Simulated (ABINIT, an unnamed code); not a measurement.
# A GW chain in ABINIT: Be2C (Fm-3m), part 2 of 3

Wanted: ground state, empty states, screening and self-energy for Be2C (Fm-3m).

ABINIT 10.8.3.22 (patched build); PBE and many-body steps on it, plane waves. Known limits of the many-body steps: not at the basis limit; coarse k mesh.

So far. Step 2 (Ground state): The gap is indirect, with the least direct gap 3.00 eV higher.

The database entry behind the starting cell differs from later determinations by our own check (0.1 to 0.3 % short, probably kX units), so it need not match the best structure at ambient conditions.

## Step 3: Bands along the symmetry lines

Level of this step: DFT, PBE, plane waves, norm-conserving pseudopotentials (ABINIT).

Levels along a band path, at the cheap level, show where the edges lie and whether the meshes to come will hold them.

Input file run.abi:

```
acell 3*1.0 Angstrom
rprim 
  -0.000000000000 2.165000000000 2.165000000000
  2.165000000000 0.000000000000 2.165000000000
  2.165000000000 2.165000000000 -0.000000000000
ntypat 2
znucl 4 6
natom 3
typat 1 1 2
xred 
  0.250000000000 0.250000000000 0.250000000000
  0.750000000000 0.750000000000 0.750000000000
  0.000000000000 0.000000000000 0.000000000000
pp_dirpath "pseudos"
pseudos "Be.upf, C.upf"
ecut 38
iscf -2
irdden 1
kptopt 0
nkpt 50
kpt 
  0.00000000 0.00000000 0.00000000
  0.06250000 0.00000000 0.06250000
  0.12500000 0.00000000 0.12500000
  0.18750000 0.00000000 0.18750000
  0.25000000 0.00000000 0.25000000
  0.31250000 0.00000000 0.31250000
  0.37500000 0.00000000 0.37500000
  0.43750000 0.00000000 0.43750000
  0.50000000 0.00000000 0.50000000
  0.51562500 0.03125000 0.51562500
  0.53125000 0.06250000 0.53125000
  0.54687500 0.09375000 0.54687500
  0.56250000 0.12500000 0.56250000
  0.57812500 0.15625000 0.57812500
  0.59375000 0.18750000 0.59375000
  0.60937500 0.21875000 0.60937500
  0.62500000 0.25000000 0.62500000
  0.37500000 0.37500000 0.75000000
  0.32812500 0.32812500 0.65625000
  0.28125000 0.28125000 0.56250000
  0.23437500 0.23437500 0.46875000
  0.18750000 0.18750000 0.37500000
  0.14062500 0.14062500 0.28125000
  0.09375000 0.09375000 0.18750000
  0.04687500 0.04687500 0.09375000
  0.00000000 0.00000000 0.00000000
  0.06250000 0.06250000 0.06250000
  0.12500000 0.12500000 0.12500000
  0.18750000 0.18750000 0.18750000
  0.25000000 0.25000000 0.25000000
  0.31250000 0.31250000 0.31250000
  0.37500000 0.37500000 0.37500000
  0.43750000 0.43750000 0.43750000
  0.50000000 0.50000000 0.50000000
  0.50000000 0.46875000 0.53125000
  0.50000000 0.43750000 0.56250000
  0.50000000 0.40625000 0.59375000
  0.50000000 0.37500000 0.62500000
  0.50000000 0.34375000 0.65625000
  0.50000000 0.31250000 0.68750000
  0.50000000 0.28125000 0.71875000
  0.50000000 0.25000000 0.75000000
  0.50000000 0.21875000 0.71875000
  0.50000000 0.18750000 0.68750000
  0.50000000 0.15625000 0.65625000
  0.50000000 0.12500000 0.62500000
  0.50000000 0.09375000 0.59375000
  0.50000000 0.06250000 0.56250000
  0.50000000 0.03125000 0.53125000
  0.50000000 0.00000000 0.50000000
istwfk *1
nband 13
nbdbuf 2
tolwfr 1e-08
nstep 40
prtwf 0
prtvol 0
indata_prefix "in"
outdata_prefix "out"
tmpdata_prefix "tmp"
```

Launch:

```console
abinit run.abi > log
```

Numbers of over 12 decimals in the logs are rounded to 6 here.

What it wrote:

```text
.Version 10.8.3.22 of ABINIT. v10.8.2 released Aug 2026.

 Symmetries : space group Fm -3 m (#225); Bravais cF (face-center cubic)
[... echo of the input left out ...]
== DATASET  1 ==================================================================
-   mpi_nproc: 1, omp_nthreads: -1 (-1 if OMP is not activated)

--- !DatasetInfo
iteration_state: {dtset: 1, }
dimensions: {natom: 3, nkpt: 50, mband: 13, nsppol: 1, nspinor: 1, nspden: 1, mpw: 1554, }
cutoff_energies: {ecut:  38.0, pawecutdg:  -1.0, }
electrons: {nelect:   1.20000000E+01, charge:   0.00000000E+00, occopt:   1.00000000E+00, tsmear:   1.00000000E-02, }

 Real(R)+Recip(G) space primitive vectors, cartesian coordinates (Bohr,Bohr^-1):
 R(1)=  0.0000000  4.0912571  4.0912571  G(1)= -0.1222118  0.1222118  0.1222118
 R(2)=  4.0912571  0.0000000  4.0912571  G(2)=  0.1222118 -0.1222118  0.1222118
 R(3)=  4.0912571  4.0912571  0.0000000  G(3)=  0.1222118  0.1222118 -0.1222118
 Unit cell volume ucvol=  1.3696207E+02 bohr^3
 Angles (23,13,12)=  6.00000000E+01  6.00000000E+01  6.00000000E+01 degrees

 getcut: wavevector=  0.0000  0.0000  0.0000  ngfft=  36  36  36
         ecut(hartree)=     38.000   => boxcut(ratio)=   2.24220

 getcut : COMMENT -
  Note that boxcut > 2.2 ; recall that boxcut=Gcut(box)/Gcut(sphere) = 2
  is sufficient for exact treatment of convolution.
  Such a large boxcut is a waste : you could raise ecut
  e.g. ecut=   47.760760 Hartrees makes boxcut=2

--- Pseudopotential description ------------------------------------------------
- Be Generated using ONCVPSP code by D. R. Hamann
-  4.00000   4.00000  171031                  znucl, zion, pspdat
12 -101130 1 -1 1358                          pspcod,pspxc,lmax,lloc,mmax
     nproj     2     2
  pspatm : epsatm=    3.09777737
         --- l  ekb(1:nproj) -->
             0   -6.963791   -2.566656
             1   -2.597416   -0.573818
 pspatm: atomic psp has been read  and splines computed

- C Generated using ONCVPSP code by D. R. Hamann
-  6.00000   4.00000  171031                  znucl, zion, pspdat
12 -101130 1 -1 1248                          pspcod,pspxc,lmax,lloc,mmax
     nproj     2     2
  pspatm : epsatm=    4.31346680
         --- l  ekb(1:nproj) -->
             0    6.481548    0.385504
[...]
pspatm: atomic psp has been read  and splines computed

--------------------------------------------------------------------------------

================================================================================
 prteigrs : about to open file out_EIG
 Non-SCF case, kpt    1 (  0.00000  0.00000  0.00000), residuals and eigenvalues=
  8.34E-09  6.77E-10  1.14E-09  1.24E-09  1.59E-09  3.09E-09  1.32E-09  4.11E-09
  4.13E-09  2.48E-09  1.76E-09  5.72E-09  1.48E-08
 -3.3665E+00 -3.3651E+00 -2.5755E-01  2.9454E-01  2.9454E-01  2.9454E-01
  4.4785E-01  4.4785E-01  4.4785E-01  5.4267E-01  7.7960E-01  7.7960E-01
  7.7960E-01
[...]
8.36E-09  6.18E-09  7.33E-09  1.78E-08  3.16E-07
[...]
8.1312E-01
[...]
Non-SCF case, kpt   49 (  0.50000  0.03125  0.53125), residuals and eigenvalues=
[...]
8.9171E-01
 Non-SCF case, kpt   50 (  0.50000  0.00000  0.50000), residuals and eigenvalues=
[...]
-3.3660E+00 -3.3656E+00 -1.2519E-01  4.6206E-02  1.2105E-01  1.2105E-01
  3.3770E-01  5.0724E-01  7.8193E-01  7.8193E-01  8.5725E-01  8.9089E-01
  8.9089E-01

--- !ResultsGS
iteration_state: {dtset: 1, }
comment   : Summary of ground state results
lattice_vectors:
- [ -0.0000000,   4.0912571,   4.0912571, ]
- [  4.0912571,   0.0000000,   4.0912571, ]
- [  4.0912571,   4.0912571,  -0.0000000, ]
lattice_lengths: [   5.78591,    5.78591,    5.78591, ]
lattice_angles: [ 60.000,  60.000,  60.000, ] # degrees, (23, 13, 12)
lattice_volume:   1.3696207E+02
convergence: {deltae:  0.000E+00, res2:  0.000E+00, residm:  9.884E-09, diffor:  0.000E+00, }
etotal    :  -3.39588598E+01
entropy   :   0.00000000E+00
fermie    :   2.94541807E-01
cartesian_stress_tensor: null
pressure_GPa: null
xred      :
- [  2.5000E-01,   2.5000E-01,   2.5000E-01, Be]
- [  7.5000E-01,   7.5000E-01,   7.5000E-01, Be]
- [  0.0000E+00,   0.0000E+00,   0.0000E+00,  C]
cartesian_forces: null
force_length_stats: {min: null, max: null, mean: null, }

 Integrated electronic density in atomic spheres:
 ------------------------------------------------
 Atom  Sphere_radius  Integrated_density
[...]
================================================================================

 ----iterations are completed or convergence reached----

 Mean square residual over all n,k,spin=   42.359E-10; max=  98.836E-10
 reduced coordinates (array xred) for    3 atoms
[...]
0.750000000000      0.750000000000      0.750000000000
       0.000000000000      0.000000000000      0.000000000000

 cartesian coordinates (angstrom) at end:
    1      1.082500     1.082500     1.082500
    2      3.247500     3.247500     3.247500
    3      0.000000     0.000000     0.000000
 length scales=  1.889726125908  1.889726125908  1.889726125908 bohr
              =  1.000000000000  1.000000000000  1.000000000000 angstroms
 prteigrs : about to open file out_EIG
 Eigenvalues (hartree) for nkpt=  50  k points:
 kpt#   1, nband= 13, wtk=  1.00000, kpt=  0.0000  0.0000  0.0000 (reduced coord)
[...]
kpt#   2, nband= 13, wtk=  1.00000, kpt=  0.0625  0.0000  0.0625 (reduced coord)
[...]
kpt#   3, nband= 13, wtk=  1.00000, kpt=  0.1250  0.0000  0.1250 (reduced coord)
[...]
kpt#  49, nband= 13, wtk=  1.00000, kpt=  0.5000  0.0313  0.5313 (reduced coord)
  -3.36602   -3.36558   -0.12479    0.04671    0.11833    0.12004    0.34258    0.50977
   0.77629    0.78265    0.85232    0.88685    0.89171
 kpt#  50, nband= 13, wtk=  1.00000, kpt=  0.5000  0.0000  0.5000 (reduced coord)
  -3.36599   -3.36558   -0.12519    0.04621    0.12105    0.12105    0.33770    0.50724
   0.78193    0.78193    0.85725    0.89089    0.89089

== END DATASET(S) ==============================================================
================================================================================

 -outvars: echo values of variables after computation  --------
            nband          13
             nkpt          50
          spgroup         225
 [... the other variables as echoed above ...]

 Calculation completed.
```

Numbers from this step:

- gap: 1.174 eV
- k of the valence top: 0, 0, 0
- k of the conduction bottom: 0.5, 0, 0.5
- least direct gap: 4.172 eV

The gap is 1.174 eV, as in the run before at this level.

The electronic bands at the labelled points (eV, zero at the top of the highest filled band; v1 is the highest filled band, c1 the lowest empty one):

```tsv
point	v4	v3	v2	v1	c1	c2	c3	c4
Γ	-15.02	0.00	0.00	0.00	4.17	4.17	4.17	6.75
halfway	-13.74	-3.15	-3.10	-3.10	4.14	4.95	8.50	8.50
X	-11.42	-6.76	-4.72	-4.72	1.17	5.79	13.26	13.26
halfway	-11.34	-6.64	-5.54	-4.53	2.03	6.38	12.74	12.77
U	-11.26	-6.84	-6.27	-3.98	3.32	8.34	11.56	11.59
jump to K	-11.26	-6.84	-6.27	-3.98	3.32	8.34	11.56	11.59
halfway	-13.58	-5.05	-3.60	-1.09	5.92	6.31	7.73	8.25
Γ	-15.02	0.00	0.00	0.00	4.17	4.17	4.17	6.75
halfway	-14.05	-4.82	-1.16	-1.16	5.52	5.52	6.20	8.63
L	-12.17	-8.71	-1.83	-1.83	5.05	5.05	7.04	9.82
halfway	-11.71	-8.03	-4.11	-3.38	5.18	6.63	9.81	10.66
W	-11.10	-6.25	-5.89	-5.89	5.72	8.16	9.59	9.59
halfway	-11.27	-6.53	-5.56	-5.11	2.96	6.84	11.20	13.19
X	-11.42	-6.76	-4.72	-4.72	1.17	5.79	13.26	13.26
```

The electronic bands as a text plot (rows in eV, shown from -8.0 to 7.2 only):

```
    6.9 |+++++          +        ++  ++++      +++    ++     +
    6.2 |             ++        +++         +++      +        ++
    5.6 |  +++    ++++        ++ ++++      +++++    +  +++++    +
    5.0 | +  +++++          ++     +++   ++     +++++++
    4.3 |++++ ++           +         ++++                   +
    3.7 |
    3.1 |       ++       ++                                  +
    2.4 |               +                                     +
    1.8 |         +    +                                       +
    1.2 |          ++++                                         +
    0.5 |
   -0.1 |**                        ******
   -0.7 | ***                    **  *  ****
   -1.4 |  **                   *  **       ****
   -2.0 |    *                **   **    **     *****
   -2.6 |                   **   **                 **
   -3.3 |     **           *               *         **
   -3.9 |       **       **     ***                   **
   -4.5 |       *********     **            *          **      **
   -5.2 |         *   *     **  *                       **   ***
   -5.8 |              **  *                             *****
   -6.4 |          ** *****   **             **          *******
   -7.1 |            *    ****                          *       *
   -7.7 |                                      *       *
         Γ           X  U|K            Γ         L        W     X
```

## Step 4: Empty states on the mesh, 4×4×4 mesh, 28 bands

The sums over transitions need many empty states on a uniform mesh; this step solves for them.

Input file run.abi:

```
acell 3*1.0 Angstrom
rprim 
  -0.000000000000 2.165000000000 2.165000000000
  2.165000000000 0.000000000000 2.165000000000
  2.165000000000 2.165000000000 -0.000000000000
ntypat 2
znucl 4 6
natom 3
typat 1 1 2
xred 
  0.250000000000 0.250000000000 0.250000000000
  0.750000000000 0.750000000000 0.750000000000
  0.000000000000 0.000000000000 0.000000000000
pp_dirpath "pseudos"
pseudos "Be.upf, C.upf"
ecut 38
ngkpt 4 4 4
nshiftk 1
shiftk 0 0 0
kptopt 1
chksymbreak 0
iscf -2
irdden 1
istwfk *1
nband 28
nbdbuf 4
tolwfr 1e-09
nstep 60
prtvol 0
indata_prefix "in"
outdata_prefix "out"
tmpdata_prefix "tmp"
```

Launch:

```console
abinit run.abi > log
```

What it wrote:

```text
.Version 10.8.3.22 of ABINIT. v10.8.2 released Aug 2026.

 Symmetries : space group Fm -3 m (#225); Bravais cF (face-center cubic)
[... echo of the input left out ...]
== DATASET  1 ==================================================================
-   mpi_nproc: 1, omp_nthreads: -1 (-1 if OMP is not activated)

--- !DatasetInfo
iteration_state: {dtset: 1, }
dimensions: {natom: 3, nkpt: 8, mband: 28, nsppol: 1, nspinor: 1, nspden: 1, mpw: 1540, }
cutoff_energies: {ecut:  38.0, pawecutdg:  -1.0, }
electrons: {nelect:   1.20000000E+01, charge:   0.00000000E+00, occopt:   1.00000000E+00, tsmear:   1.00000000E-02, }

 Real(R)+Recip(G) space primitive vectors, cartesian coordinates (Bohr,Bohr^-1):
 R(1)=  0.0000000  4.0912571  4.0912571  G(1)= -0.1222118  0.1222118  0.1222118
 R(2)=  4.0912571  0.0000000  4.0912571  G(2)=  0.1222118 -0.1222118  0.1222118
 R(3)=  4.0912571  4.0912571  0.0000000  G(3)=  0.1222118  0.1222118 -0.1222118
 Unit cell volume ucvol=  1.3696207E+02 bohr^3
 Angles (23,13,12)=  6.00000000E+01  6.00000000E+01  6.00000000E+01 degrees

 getcut: wavevector=  0.0000  0.0000  0.0000  ngfft=  36  36  36
         ecut(hartree)=     38.000   => boxcut(ratio)=   2.24220

 getcut : COMMENT -
  Note that boxcut > 2.2 ; recall that boxcut=Gcut(box)/Gcut(sphere) = 2
  is sufficient for exact treatment of convolution.
  Such a large boxcut is a waste : you could raise ecut
  e.g. ecut=   47.760760 Hartrees makes boxcut=2

--- Pseudopotential description ------------------------------------------------
- Be Generated using ONCVPSP code by D. R. Hamann
-  4.00000   4.00000  171031                  znucl, zion, pspdat
12 -101130 1 -1 1358                          pspcod,pspxc,lmax,lloc,mmax
     nproj     2     2
  pspatm : epsatm=    3.09777737
         --- l  ekb(1:nproj) -->
             0   -6.963791   -2.566656
             1   -2.597416   -0.573818
 pspatm: atomic psp has been read  and splines computed

- C Generated using ONCVPSP code by D. R. Hamann
-  6.00000   4.00000  171031                  znucl, zion, pspdat
12 -101130 1 -1 1248                          pspcod,pspxc,lmax,lloc,mmax
     nproj     2     2
  pspatm : epsatm=    4.31346680
         --- l  ekb(1:nproj) -->
             0    6.481548    0.385504
[...]
pspatm: atomic psp has been read  and splines computed

--------------------------------------------------------------------------------

================================================================================
 prteigrs : about to open file out_EIG
 Non-SCF case, kpt    1 (  0.00000  0.00000  0.00000), residuals and eigenvalues=
  1.76E-10  9.11E-10  1.37E-10  7.31E-11  4.77E-11  5.91E-10  4.69E-11  7.68E-11
  3.58E-10  6.35E-10  1.40E-10  4.66E-10  5.20E-10  5.05E-11  4.23E-10  3.75E-10
  5.98E-11  6.86E-11  1.78E-10  3.73E-10  2.59E-10  5.88E-10  4.50E-10  7.54E-10
  4.91E-10  8.11E-10  7.07E-10  8.17E-10
 -3.3665E+00 -3.3651E+00 -2.5755E-01  2.9454E-01  2.9454E-01  2.9454E-01
  4.4785E-01  4.4785E-01  4.4785E-01  5.4267E-01  7.7960E-01  7.7960E-01
  7.7960E-01  9.0978E-01  9.0978E-01  1.0097E+00  1.2241E+00  1.3694E+00
  1.3694E+00  1.3694E+00  1.9454E+00  1.9454E+00  1.9454E+00  2.0566E+00
  2.0566E+00  2.1071E+00  2.1071E+00  2.1071E+00
 prteigrs : prtvol=0 or 1, do not print more k-points.

--- !ResultsGS
iteration_state: {dtset: 1, }
comment   : Summary of ground state results
lattice_vectors:
- [ -0.0000000,   4.0912571,   4.0912571, ]
- [  4.0912571,   0.0000000,   4.0912571, ]
- [  4.0912571,   4.0912571,  -0.0000000, ]
lattice_lengths: [   5.78591,    5.78591,    5.78591, ]
lattice_angles: [ 60.000,  60.000,  60.000, ] # degrees, (23, 13, 12)
lattice_volume:   1.3696207E+02
convergence: {deltae:  0.000E+00, res2:  0.000E+00, residm:  9.818E-10, diffor:  0.000E+00, }
etotal    :  -3.39588598E+01
entropy   :   0.00000000E+00
fermie    :   2.94541807E-01
cartesian_stress_tensor: null
pressure_GPa: null
xred      :
- [  2.5000E-01,   2.5000E-01,   2.5000E-01, Be]
- [  7.5000E-01,   7.5000E-01,   7.5000E-01, Be]
- [  0.0000E+00,   0.0000E+00,   0.0000E+00,  C]
cartesian_forces: null
force_length_stats: {min: null, max: null, mean: null, }

 Integrated electronic density in atomic spheres:
 ------------------------------------------------
 Atom  Sphere_radius  Integrated_density
[...]
================================================================================

 ----iterations are completed or convergence reached----

 Mean square residual over all n,k,spin=   38.979E-11; max=  98.179E-11
 reduced coordinates (array xred) for    3 atoms
[...]
0.750000000000      0.750000000000      0.750000000000
       0.000000000000      0.000000000000      0.000000000000

 cartesian coordinates (angstrom) at end:
    1      1.082500     1.082500     1.082500
    2      3.247500     3.247500     3.247500
    3      0.000000     0.000000     0.000000
 length scales=  1.889726125908  1.889726125908  1.889726125908 bohr
              =  1.000000000000  1.000000000000  1.000000000000 angstroms
 prteigrs : about to open file out_EIG
 Eigenvalues (hartree) for nkpt=   8  k points:
 kpt#   1, nband= 28, wtk=  0.01563, kpt=  0.0000  0.0000  0.0000 (reduced coord)
  -3.36647   -3.36509   -0.25755    0.29454    0.29454    0.29454    0.44785    0.44785
   0.44785    0.54267    0.77960    0.77960    0.77960    0.90978    0.90978    1.00967
   1.22410    1.36942    1.36942    1.36942    1.94536    1.94536    1.94536    2.05658
   2.05658    2.10709    2.10709    2.10709
 prteigrs : prtvol=0 or 1, do not print more k-points.

== END DATASET(S) ==============================================================
================================================================================

 -outvars: echo values of variables after computation  --------
            nband          28
             nkpt           8
          spgroup         225
 [... the other variables as echoed above ...]

 Calculation completed.
```

Numbers from this step:

| Quantity | Value |
| --- | --- |
| gap | 1.174 eV |
| k of the valence top | 0, 0, 0 |
| k of the conduction bottom | 0.5, 0.5, 0 |
| least direct gap | 4.172 eV |
| k points computed | 8 |
| lowest point of the top converged band, above the valence top | 37.99 eV |

On this mesh the gap is 1.174 eV.

(Continued in part 3 of 3.)

[Paths, hosts, dates, memory and timing lines, banners, echoed tables and standing remarks are left out of the program output.]

[Logs are printed without paths, hosts, clocks, repeated set-up lines and the standing remarks that a program may print on its own settings, such as how far it seeks lower states.]

[Runs of the session that timed out or met a known fault of the program may be left out.]

[Hosts, paths, dates, database ids (printed as entryN), source tags and the programs' standing remarks are cut or masked in the printed files.]

[G0W0 gaps are taken among the corrected bands and points alone; a level outside them can change the order at an edge.]

[Where the unnamed code stands beside ABINIT at settings called matched, ABINIT's density can come from a denser mesh and the files from another edition; pairs whose starting gaps differed by over 0.03 eV were left out, so agreement reads better than it is.]
